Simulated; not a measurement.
## Charge state +1 of Be_Sr in SrO (Fm-3m)

Aim: the structure, spin and electronic states of Be_Sr in SrO (Fm-3m) with charge +1. The model is a cell of 54 host atoms with 1 Sr taken out and 1 Be put in.

Main program and level: unnamed code; plane-wave PAW DFT, r2SCAN and PBEsol; relaxation and single points of a defect supercell at fixed charge in a uniform background.

### Step 1. Starting point

The cell holds 54 atoms: 26 Sr, 27 O and 1 Be. Cell: a = 10.947 Å, b = 10.947 Å, c = 10.947 Å, α = 60.0°, β = 60.0°, γ = 60.0°. It derives from SrO (space group Fm-3m). Nearest the centre at fractional (0.500, 0.500, 0.500): Be27 at 0.00 Å, O30 at 2.58 Å, O36 at 2.58 Å, O52 at 2.58 Å, O48 at 2.58 Å, O46 at 2.58 Å, O34 at 2.58 Å, Sr11 at 3.65 Å. The cell carries charge +1.

Structure file:

```xyz
54
Lattice="0.0000 7.7404 7.7404 7.7404 0.0000 7.7404 7.7404 7.7404 0.0000" Properties=species:S:1:pos:R:3 pbc="T T T"
Sr    2.5801    2.5801    2.5801
O     0.0000    0.0000    0.0000
Sr    5.1603    5.1603    2.5801
O     2.5801    2.5801    0.0000
Sr    7.7404    7.7404    2.5801
O     5.1603    5.1603    0.0000
Sr    5.1603    2.5801    5.1603
O     2.5801    0.0000    2.5801
Sr    7.7404    5.1603    5.1603
O     5.1603    2.5801    2.5801
Sr   10.3205    7.7404    5.1603
O     7.7404    5.1603    2.5801
Sr    7.7404    2.5801    7.7404
O     5.1603    0.0000    5.1603
Sr   10.3205    5.1603    7.7404
O     7.7404    2.5801    5.1603
Sr   12.9007    7.7404    7.7404
O    10.3205    5.1603    5.1603
Sr    2.5801    5.1603    5.1603
O     0.0000    2.5801    2.5801
Sr    5.1603    7.7404    5.1603
O     2.5801    5.1603    2.5801
Sr    7.7404   10.3205    5.1603
O     5.1603    7.7404    2.5801
Sr    5.1603    5.1603    7.7404
O     2.5801    2.5801    5.1603
Be    7.7404    7.7404    7.7404
O     5.1603    5.1603    5.1603
Sr   10.3205   10.3205    7.7404
O     7.7404    7.7404    5.1603
Sr    7.7404    5.1603   10.3205
O     5.1603    2.5801    7.7404
Sr   10.3205    7.7404   10.3205
O     7.7404    5.1603    7.7404
Sr   12.9007   10.3205   10.3205
O    10.3205    7.7404    7.7404
Sr    2.5801    7.7404    7.7404
O     0.0000    5.1603    5.1603
Sr    5.1603   10.3205    7.7404
O     2.5801    7.7404    5.1603
Sr    7.7404   12.9007    7.7404
O     5.1603   10.3205    5.1603
Sr    5.1603    7.7404   10.3205
O     2.5801    5.1603    7.7404
Sr    7.7404   10.3205   10.3205
O     5.1603    7.7404    7.7404
Sr   10.3205   12.9007   10.3205
O     7.7404   10.3205    7.7404
Sr    7.7404    7.7404   12.9007
O     5.1603    5.1603   10.3205
Sr   10.3205   10.3205   12.9007
O     7.7404    7.7404   10.3205
Sr   12.9007   12.9007   12.9007
O    10.3205   10.3205   10.3205
```

The host's dielectric constants go in as inputs: 3.86 for the electrons alone, 21.43 with the ions, computed on the host (DFPT, PBEsol, on the r2SCAN cell), and a cell off the functional's own equilibrium shifts the ionic part.

The cell's shortest repeat is 10.9 Å.

Spin is on, and the cell's moment is fixed at 1 μB.

### Step 2. Relaxation, r2SCAN

Each atom starts 0.05 Å or so off its site in a random direction: a symmetric start keeps its symmetry, and would miss off-centre moves and Jahn–Teller distortions. Forces are taken at one point at (¼, ¼, ¼). The cell holds 1 electron fewer than the neutral one, with a uniform background that keeps it neutral on the whole. The electron count is odd, so at least one spin is unpaired; this run locks the moment at 1 μB.

qp1_M1.relax/input.yaml reads:

```yaml
crystal:
  lattice:
    - [0.0, 2.58013597, 2.58013597]
    - [2.58013597, 0.0, 2.58013597]
    - [2.58013597, 2.58013597, 0.0]
  atoms:
    - { symbol: Sr, position: [0.5, 0.5, 0.5] }
    - { symbol: O, position: [0.0, 0.0, 0.0] }
  supercell: [3, 3, 3]
  defects: [{ substitution: { at: 26, symbol: Be } }]
total_charge: 1
basis:
  ecutwfc: 500
  xc_grid: 2
hamiltonian:
  xc: r2scan
  pseudopotentials: { kind: paw, paw: { folder: soft_1 } }
kpoints:
  mp_grid: { grid: [1, 1, 1], shift: [0.25, 0.25, 0.25] }
magnetization:
  spin_polarized: true
  initial_magnetization: 1
  spin_locking: { lock_magnetization: hard }
scf:
  occupations: { method: fixed }
  max_iter: 80
output:
  forces: true
  charged_corrections: { epsilon: 3.86, static_epsilon: 21.43 }
relax:
  f_tol: 0.02
  max_steps: 80
  random_displacement: { amplitude: 0.05, seed: 9897 }
checkpoint:
  write: "../qp1_M1.relax.run"
  compress: false
  write_wavefunctions: true
  write_every: 100000
```

Run with:

```sh
$ dft run input.yaml --threads 4 --pin off --max-ram 15073MiB --backend cpu --events-out ev --progress --plain --runs-dir out
```

Numbers of over 12 decimals in the logs are rounded to 6 here.

The log of the run:

```text
[... repeated set-up lines and file paths are left out, and long positions are rounded to six places ...]
Warning: This run holds its total moment fixed (magnetization.spin_locking.lock_magnetization: hard) and mixes its density by anderson or broyden (scf.mixing.algorithm, typed or taken by auto). [...]
Engine: dft, aarch64-unknown-linux-gnu
Pseudopotentials: kind: paw
Pseudopotential: Sr, paw, valence charge 10, recommended cutoff 500 eV (meta_gga), soft_1/Sr.paw
Pseudopotential: O, paw, valence charge 6, recommended cutoff 500 eV (meta_gga), soft_1/O.paw
Pseudopotential: Be, paw, valence charge 2, recommended cutoff 500 eV (meta_gga), soft_1/Be.paw
Functional definition: r2SCAN
  parameter k0 = 0.174
  parameter k1 = 0.065
  parameter a1 = 4.9479
  exchange = r2scan_x(k0 = k0, k1 = k1, a1 = a1)
  correlation = r2scan_c
Crystal: 54 atoms, lattice volume = 927.516 Å³
Basis set: ecut = 500 eV, 23505 PW (Γ), exchange–correlation on 160×160×160 points (8 copies of the dense FFT grid, shifted against one another)
Bands: 266, of which v1, the nominal top of the filled ones, is band 212 counted from 1 (211 counted from 0)
Symmetry: 1 space group operations
k-points: 1
Non-local potential: Sr, projectors of the file, l = 0: 3, l = 1: 2, l = 2: 2
Non-local potential: O, projectors of the file, l = 0: 2, l = 1: 2, l = 2: 1
Non-local potential: Be, projectors of the file, l = 0: 2, l = 1: 2, l = 2: 1
PAW form: soft (Blöchl's): semilocal exchange-correlation on the pseudo side does not see the compensation charge
PAW frozen core: Sr, regenerated for the run's functional (the file was generated under x = pbe(κ = 0.804, μ = 0.219515), c = pbe(β = 0.066725))
PAW frozen core: O, regenerated for the run's functional (the file was generated under x = pbe(κ = 0.804, μ = 0.219515), c = pbe(β = 0.066725))
PAW frozen core: Be, regenerated for the run's functional (the file was generated under x = pbe(κ = 0.804, μ = 0.219515), c = pbe(β = 0.066725))
PAW one-centre angular grid: Sr, 302 points (default); XC on 160 Gauss nodes
PAW one-centre angular grid: O, 302 points (default); XC on 160 Gauss nodes
PAW one-centre angular grid: Be, 302 points (default); XC on 224 Gauss nodes
Initial density: superposition of atomic densities (chi_scale 0.1, normalization cell, long waves kept (reshape's long-wave potential 0.23 eV rms))
Starting moments: Σ|m| = 1 μB on 54 of 54 sites
Initial wavefunctions: pseudopotential atomic-orbital guess
Functional: x = r2scan, c = r2scan; τ floored in thin density (d = 2e-4 eV/Å³)
SCF iter   1: F=—  HF=-107975.905490 eV  |F-HF|=—  |Δ(HF+E_count)|=         —  Δρ=4.00e-2 (↑3.58e-2 ↓4.00e-2)  dr2=6.07e1  dr2_τ=5.49e-1  dr2_m=3.03e-1  M=1.000 μB ∫|m|=1.099 μB  β_m=1.20  ethr=3.10e-3  ⟨swp⟩=17.0  Hψ=3640  notcnv=0  defer=105
preconditioner: auto → Resta (q_TF=auto, 2.394 Å⁻¹)  ε∞=3.1  [insulator: Δε(μ)=0.103 eV  Ē_g=16.041 eV  n_scr=180 (ndim 8)  ℏωp=23.5 eV  f_vac=0.000  ε∞_Penn≈3.1]
spin=Collinear: Resta preconditioning applied to the charge; magnetization (m = ρ↑ − ρ↓) channel mixes plain (no charge-response kernel on spin).
SCF iter   2: F=—  HF=-107970.027847 eV  |F-HF|=—  |Δ(HF+E_count)|=    5.88e0  Δρ=1.72e-2 (↑1.70e-2 ↓1.72e-2)  dr2=1.69e1  dr2_τ=1.86e-1  dr2_m=2.73e-2  M=1.000 μB ∫|m|=1.213 μB  β_m=1.20  ethr=3.10e-3  ⟨swp⟩=4.0  Hψ=936  notcnv=0  defer=102  κ⁻¹=1.0e0(r=1)
SCF iter   3: F=—  HF=-107968.907202 eV  |F-HF|=—  |Δ(HF+E_count)|=    1.12e0  Δρ=1.44e-2 (↑1.07e-2 ↓1.44e-2)  dr2=7.91e0  dr2_τ=5.95e-2  dr2_m=2.04e-1  M=1.000 μB ∫|m|=1.312 μB  β_m=1.20  ethr=3.10e-3  ⟨swp⟩=4.0  Hψ=738  notcnv=0  defer=104  κ⁻¹=1.0e-1(r=2)
SCF iter   4: F=—  HF=-107969.107240 eV  |F-HF|=—  |Δ(HF+E_count)|=   2.00e-1  Δρ=1.30e-2 (↑7.30e-3 ↓1.30e-2)  dr2=3.34e0  dr2_τ=7.33e-2  dr2_m=3.20e-1  M=1.000 μB ∫|m|=1.408 μB  β_m=1.20  ethr=1.87e-3  ⟨swp⟩=4.0  Hψ=690  notcnv=0  defer=103  κ⁻¹=9.6e-2(r=3)
SCF iter   5: F=—  HF=-107969.394535 eV  |F-HF|=—  |Δ(HF+E_count)|=   2.87e-1  Δρ=1.13e-2 (↑4.80e-3 ↓1.13e-2)  dr2=2.49e0  dr2_τ=3.53e-2  dr2_m=1.91e-1  M=1.000 μB ∫|m|=1.452 μB  β_m=1.20  ethr=7.90e-4  ⟨swp⟩=3.5  Hψ=817  notcnv=0  defer=105  κ⁻¹=2.2e-2(r=4)
SCF iter   6: F=—  HF=-107969.391385 eV  |F-HF|=—  |Δ(HF+E_count)|=   3.15e-3  Δρ=7.72e-3 (↑3.70e-3 ↓7.72e-3)  dr2=8.86e-1  dr2_τ=1.88e-2  dr2_m=1.64e-1  M=1.000 μB ∫|m|=1.410 μB  β_m=1.20  ethr=5.88e-4  ⟨swp⟩=3.0  Hψ=704  notcnv=0  defer=105  κ⁻¹=1.7e-2(r=5)
SCF iter   7: F=—  HF=-107969.500450 eV  |F-HF|=—  |Δ(HF+E_count)|=   1.09e-1  Δρ=5.27e-3 (↑2.31e-3 ↓5.27e-3)  dr2=5.60e-1  dr2_τ=6.96e-3  dr2_m=5.35e-2  M=1.000 μB ∫|m|=1.362 μB  β_m=1.20  ethr=2.09e-4  ⟨swp⟩=3.0  Hψ=624  notcnv=0  defer=105  κ⁻¹=3.0e-3(r=6)
SCF iter   8: F=—  HF=-107969.506656 eV  |F-HF|=—  |Δ(HF+E_count)|=   6.21e-3  Δρ=3.21e-3 (↑1.73e-3 ↓3.21e-3)  dr2=2.38e-1  dr2_τ=2.73e-3  dr2_m=1.47e-2  M=1.000 μB ∫|m|=1.322 μB  β_m=1.20  ethr=1.32e-4  ⟨swp⟩=3.0  Hψ=581  notcnv=0  defer=105  κ⁻¹=2.0e-3(r=7)
SCF iter   9: F=—  HF=-107969.514434 eV  |F-HF|=—  |Δ(HF+E_count)|=   7.78e-3  Δρ=2.13e-3 (↑1.17e-3 ↓2.13e-3)  dr2=9.90e-2  dr2_τ=1.32e-3  dr2_m=6.78e-3  M=1.000 μB ∫|m|=1.309 μB  β_m=1.20  ethr=5.62e-5  ⟨swp⟩=3.0  Hψ=587  notcnv=0  defer=105  κ⁻¹=7.5e-4(r=8)
SCF iter  10: F=—  HF=-107969.518732 eV  |F-HF|=—  |Δ(HF+E_count)|=   4.30e-3  Δρ=9.92e-4 (↑6.62e-4 ↓9.92e-4)  dr2=1.88e-2  dr2_τ=2.99e-4  dr2_m=1.32e-3  M=1.000 μB ∫|m|=1.295 μB  β_m=1.20  ethr=2.34e-5  ⟨swp⟩=4.0  Hψ=603  notcnv=0  defer=105  κ⁻¹=1.3e-3(r=8)
SCF iter  11: F=—  HF=-107969.521761 eV  |F-HF|=—  |Δ(HF+E_count)|=   3.03e-3  Δρ=4.38e-4 (↑3.59e-4 ↓4.38e-4)  dr2=3.71e-3  dr2_τ=6.64e-5  dr2_m=2.00e-4  M=1.000 μB ∫|m|=1.292 μB  β_m=1.20  ethr=4.45e-6  ⟨swp⟩=3.5  Hψ=862  notcnv=0  defer=105  κ⁻¹=2.8e-4(r=8)
SCF iter  12: F=—  HF=-107969.524386 eV  |F-HF|=—  |Δ(HF+E_count)|=   2.62e-3  Δρ=3.32e-4 (↑2.08e-4 ↓3.32e-4)  dr2=1.66e-3  dr2_τ=2.64e-5  dr2_m=1.12e-4  M=1.000 μB ∫|m|=1.290 μB  β_m=1.20  ethr=8.77e-7  ⟨swp⟩=2.0  Hψ=745  notcnv=0  defer=105  κ⁻¹=2.0e-4(r=8)
SCF iter  13: F=—  HF=-107969.524668 eV  |F-HF|=—  |Δ(HF+E_count)|=   2.82e-4  Δρ=2.15e-4 (↑1.38e-4 ↓2.15e-4)  dr2=5.93e-4  dr2_τ=7.42e-6  dr2_m=2.58e-5  M=1.000 μB ∫|m|=1.288 μB  β_m=1.20  ethr=3.93e-7  ⟨swp⟩=2.5  Hψ=679  notcnv=0  defer=105  κ⁻¹=5.5e-5(r=8)
SCF iter  14: F=—  HF=-107969.524809 eV  |F-HF|=—  |Δ(HF+E_count)|=   1.41e-4  Δρ=1.77e-4 (↑1.07e-4 ↓1.77e-4)  dr2=3.65e-4  dr2_τ=4.48e-6  dr2_m=2.49e-5  M=1.000 μB ∫|m|=1.287 μB  β_m=1.20  ethr=1.40e-7  ⟨swp⟩=2.0  Hψ=695  notcnv=0  defer=105  κ⁻¹=2.8e-4(r=8)
[...]
relax step  12: F+E_penalty+E_count = -107973.93909953 eV  Δ(F+E_penalty+E_count) = -9.586e-4 eV  max|allowed force component| = 7.328e-3 eV/Å  Δτ_max = 0.0085 Å  (16 SCF iters, dr2 threshold 7.15e-7 eV, accepted)
iter 1 solved again at ethr=4.39e-12 eV; its pass at ethr=3.10e-3 eV (dr2=1.86e-8 eV) is discarded
SCF iter   1: F=—  HF=-107973.939100 eV  |F-HF|=—  |Δ(HF+E_count)|=         —  Δρ=1.13e-6 (↑3.76e-7 ↓1.13e-6)  dr2=1.87e-8  dr2_τ=2.79e-10  dr2_m=2.22e-9  M=1.000 μB ∫|m|=1.232 μB  β_m=1.20  ethr=4.39e-12  ⟨swp⟩=2.0  Hψ=1474  notcnv=0  defer=94
SCF iter   2: F=—  HF=-107973.939100 eV  |F-HF|=—  |Δ(HF+E_count)|=  2.33e-10  Δρ=1.68e-6 (↑4.09e-7 ↓1.68e-6)  dr2=3.09e-8  dr2_τ=8.99e-10  dr2_m=7.32e-9  M=1.000 μB ∫|m|=1.232 μB  β_m=1.20  ethr=4.39e-12  ⟨swp⟩=1.0  Hψ=1231  notcnv=0  κ⁻¹=1.0e0(r=1)
SCF iter   3: F=—  HF=-107973.939100 eV  |F-HF|=—  |Δ(HF+E_count)|=  9.31e-10  Δρ=9.15e-7 (↑2.60e-7 ↓9.15e-7)  dr2=1.28e-8  dr2_τ=1.98e-10  dr2_m=1.67e-9  M=1.000 μB ∫|m|=1.232 μB  β_m=1.20  ethr=4.39e-12  ⟨swp⟩=2.5  Hψ=966  notcnv=0  κ⁻¹=7.1e-3(r=2)
SCF iter   4: F=—  HF=-107973.939100 eV  |F-HF|=—  |Δ(HF+E_count)|=  5.82e-11  Δρ=6.62e-7 (↑2.15e-7 ↓6.62e-7)  dr2=6.32e-9  dr2_τ=9.74e-11  dr2_m=7.94e-10  M=1.000 μB ∫|m|=1.232 μB  β_m=1.20  ethr=3.02e-12  ⟨swp⟩=2.0  Hψ=904  notcnv=0  κ⁻¹=1.5e-3(r=3)
SCF iter   5: F=-107973.939100 eV  HF=-107973.939100 eV  |F-HF|=6.55e-10  |Δ(HF+E_count)|=  5.53e-10  Δρ=2.53e-7 (↑7.04e-8 ↓2.53e-7)  dr2=1.05e-9  dr2_τ=1.52e-11  dr2_m=1.31e-10  M=1.000 μB ∫|m|=1.232 μB  ethr=1.49e-12  ⟨swp⟩=2.0  Hψ=906  notcnv=0
SCF 13 converged in 5 iterations: F = -107973.939100 eV  dr2 = 1.05e-9
relax step  13: F+E_penalty+E_count = -107973.93909954 eV  Δ(F+E_penalty+E_count) = -1.153e-8 eV  max|allowed force component| = 7.442e-3 eV/Å  Δτ_max = 0.0000 Å  (5 SCF iters, accepted)
NSCF: frozen V_eff on 1 k-points
the band table was solved once a step of the walk had ended and its energy, with any forces and stress, was formed, with the checks that follow a solve (2852 applications of the Hamiltonian). They found nothing against the state; [...]
iter 1 solved again at ethr=1.00e-12 eV; its pass at ethr=3.10e-3 eV (dr2=1.22e-9 eV) is discarded
SCF iter   1: F=—  HF=-107973.939100 eV  |F-HF|=—  |Δ(HF+E_count)|=         —  Δρ=2.53e-7 (↑7.05e-8 ↓2.53e-7)  dr2=1.05e-9  dr2_τ=1.52e-11  dr2_m=1.30e-10  M=1.000 μB ∫|m|=1.232 μB  β_m=1.20  ethr=1.00e-12  ⟨swp⟩=2.0  Hψ=1899  notcnv=0
SCF iter   2: F=-107973.939100 eV  HF=-107973.939100 eV  |F-HF|=5.53e-10  |Δ(HF+E_count)|=  5.82e-11  Δρ=3.22e-7 (↑7.89e-8 ↓3.22e-7)  dr2=1.05e-9  dr2_τ=3.46e-11  dr2_m=2.81e-10  M=1.000 μB ∫|m|=1.232 μB  ethr=1.00e-12  ⟨swp⟩=2.0  Hψ=893  notcnv=0
SCF 14 converged in 2 iterations: F = -107973.939100 eV  dr2 = 1.05e-9
NSCF: frozen V_eff on 1 k-points
the band table was solved once a step of the walk had ended and its energy, with any forces and stress, was formed, with the checks that follow a solve (1897 applications of the Hamiltonian). They found nothing against the state; [...]
SCF converged after 2 iterations
Stability not checked: this state was not tested for a lower state beside it, because the mixer in use, unlike msr1, does not test its closes by its own steps (another_mixer; see scf.mixing.algorithm and scf.lower_state_search)
Magnetization: 1.0000 μB (212.0000 up, 211.0000 down)
Absolute magnetization: 1.2313 μB (∫|ρ↑−ρ↓|, with the PAW one-centre terms)
Spin contamination: 0.0037 ħ² per cell (⟨S²⟩ above its minimum at these occupations)
Per-site moments (μB) at R_I (Å): [(-0.000767318, 1.056522), (0.057151, 1.031846), (-0.000559638, 1.057294), [... 51 left out ...]
Free energy (F): -107973.939100 eV
Harris-Foulkes:  -107973.939100 eV  (|F-HF|=5.53e-10)
Internal energy: -107973.939100 eV  (E = F + TS)
E sigma→0 (E₀):  -107973.939100 eV
Fermi energy:    7.176069 (↑ 7.107067, ↓ 7.176069) eV
--- Per-component energies (eV) ---
  E_band       = -1983.813166
  E_kinetic    = 10713.509663
  E_local      = -24042.172046  (includes V_loc(G=0)·N_el)
  E_nonlocal   = 7442.920661
  E_hartree    = 6547.452511
  E_xc         = -6267.504553
  E_vxc        = -7278.676615  (∫ρ·V_xc dr)
  E_paw        = -75007.127209  (= ΣΔE_a)
  E_vpaw       = -2333.515622  (= ΣTr[D̂ρ^β])
  E_aug_tail   = 0.007253  (compensation charges beyond the density's cutoff)
  E_vtau       = 419.208421  (kinetic-family band-sum trace: ∫τ·v_τ [+ j·A + Jᵃ·Aᵃ] dr)
  E_ewald      = -27356.354001
  E_core_change = -4.671379  (= ΣΔE_core)
  E_smearing   = -0.000000  (= −TS)
  E_closure    = 0.000000  (closes the sum)
  E_deformation_potential = 18.148275  (in the stress; not in F)
  Σ components = -107973.939100   (vs F -107973.939100, Δ=0.00e0)
--- Forces (eV/Å), atoms counted from 1 ---
  atom   1  Sr     0.00476870     0.00064149     0.00379739
  atom   2  O     -0.00131924    -0.00231010    -0.00059192
  [... 6 atoms left out ...]
  atom   9  Sr    -0.00276967     0.00013566     0.00033768
  [... 1 atom left out ...]
  atom  11  Sr    -0.00128287     0.00273092    -0.00311493
  [... 3 atoms left out ...]
  atom  15  Sr    -0.00058209    -0.00106072     0.00448403
  [... 11 atoms left out ...]
  atom  27  Be    -0.00130642     0.00129784     0.00591795
  [... 2 atoms left out ...]
  atom  30  O     -0.00059735     0.00166088    -0.00024605
  [... 3 atoms left out ...]
  atom  34  O      0.00064441    -0.00087120     0.00077878
  [... 1 atom left out ...]
  atom  36  O      0.00428739     0.00203286    -0.00291098
  [... 9 atoms left out ...]
  atom  46  O     -0.00068770    -0.00159310    -0.00039068
  [... 1 atom left out ...]
  atom  48  O      0.00214795     0.00270768    -0.00018368
  [... 3 atoms left out ...]
  atom  52  O      0.00015195     0.00050616    -0.00149939
  [... 2 atoms left out ...]
  max |Σ_I F_I| component: 7.50e-3 eV/Å
--- Charged-cell corrections in eV (Makov–Payne, q = +1.000 e, ε = 21.430) ---
  F (periodic)     = -107973.939100  (uncorrected; the corrections below are reported, never added to it)
  E_corr1          = +0.099502  (monopole, q²α_M/2εL)
  F Makov-Payne    = -107973.839597  (F + E_corr1; no measured alignment; for a localised charge, not one spread in a band: unchecked)
  no potential alignment in this run, which stands beside a crystal: run the host's input off dft write-host-input, and read the two finished runs by dft place-levels (neither reads a slab, a wire or a sheet, whose cell leaves a vacuum)
--- Band table (eV) ---
  k-point 0 ↑: bands = ["-26.4077", "-26.3733", "-26.3617", "-26.2051", [... 258 left out ...] "15.2506", "15.2512", "15.3567", "15.3795"]
  k-point 0 ↓: bands = ["-26.4081", "-26.3737", "-26.3623", "-26.2067", [... 258 left out ...] "15.2582", "15.2632", "15.3613", "15.3902"]
--- Relaxed structure (13 steps of the walk, 13 accepted, 0 SCFs on fresh bases) ---
  F+E_penalty+E_count = -107973.93909954 eV   max|allowed force component| = 7.442e-3 eV/Å
  atoms:
    - { symbol: Sr, position: [0.170395, 0.165482, 0.164476] }
    - { symbol: O, position: [-0.015641, 0.005911, 0.005849] }
    [... 6 atoms left out ...]
    - { symbol: Sr, position: [0.171578, 0.501173, 0.500014] }
    [... 1 atom left out ...]
    - { symbol: Sr, position: [0.172739, 0.501781, 0.826007] }
    [... 3 atoms left out ...]
    - { symbol: Sr, position: [0.172883, 0.826729, 0.500765] }
    [... 11 atoms left out ...]
    - { symbol: Be, position: [0.624593, 0.458955, 0.458107] }
    [... 2 atoms left out ...]
    - { symbol: O, position: [0.314008, 0.320081, 0.682980] }
    [... 3 atoms left out ...]
    - { symbol: O, position: [0.314290, 0.683386, 0.319592] }
    [... 1 atom left out ...]
    - { symbol: O, position: [0.313893, 0.683752, 0.683333] }
    [... 9 atoms left out ...]
    - { symbol: O, position: [0.652648, 0.364438, 0.364150] }
    [... 1 atom left out ...]
    - { symbol: O, position: [0.652491, 0.364606, 0.618655] }
    [... 3 atoms left out ...]
    - { symbol: O, position: [0.652860, 0.619273, 0.363864] }
    [... 2 atoms left out ...]
```

It took 17 min on 4 threads of Arm Neoverse V1, shared host; peak memory 3.8 GiB; 67 min of CPU time.

Step by step:

```
step  energy less that of the first step (eV)  largest force component (eV/Å)
   1                                   0.0000                          0.8210
   2                                  -0.7822                          0.7096
   3                                  -1.3069                          1.1914
   4                                  -1.9971                          1.5953
   5                                  -2.6934                          1.3031
   6                                  -3.4581                          1.2658
   7                                  -4.1875                          0.7210
   8                                  -4.3930                          0.2766
   9                                  -4.4087                          0.1372
  10                                  -4.4118                          0.0780
  11                                  -4.4131                          0.0470
  12                                  -4.4141                          0.0073
  13                                  -4.4141                          0.0074
```

The atoms that moved most (Å, from the sites as typed, ahead of the random displacement, the mean shift of all atoms taken out):

```
atom      dx      dy      dz  length
Be27  -0.645   0.641   0.642   1.113
 O48  -0.132  -0.480   0.127   0.514
 O52  -0.133   0.131  -0.479   0.514
 O46   0.477   0.131   0.127   0.510
 O36   0.259  -0.020  -0.023   0.260
 O30   0.021  -0.022  -0.257   0.259
 O34   0.020  -0.253  -0.023   0.254
  O2   0.088  -0.075  -0.080   0.141
```

The largest force component ends at 0.0074 eV/Å, within the tolerance of 0.02 eV/Å. The energy fell by 4.41 eV, counted from the randomly displaced start.

Neighbours of Be27 at the end:

```
atom  distance (Å)
 O46         1.629
 O52         1.629
 O48         1.629
Sr45         2.889
Sr43         2.890
Sr39         2.891
 O10         3.419
 O34         3.599
 O30         3.604
 O36         3.607
```

(Continued in part 2 of 2.)

[Logs are printed without paths, hosts, clocks, repeated set-up lines and the standing remarks that a program may print on its own settings, such as how far it seeks lower states.]

[Hosts, paths, dates, database ids (printed as entryN), source tags and the programs' standing remarks are cut or masked in the printed files.]

[A defect's name tells the site on which it was built; relaxed atoms can leave that site.]

[For some hosts the program warned that the k-mesh of the response run may be too coarse for force constants and the static dielectric constant; such warnings are not shown here.]
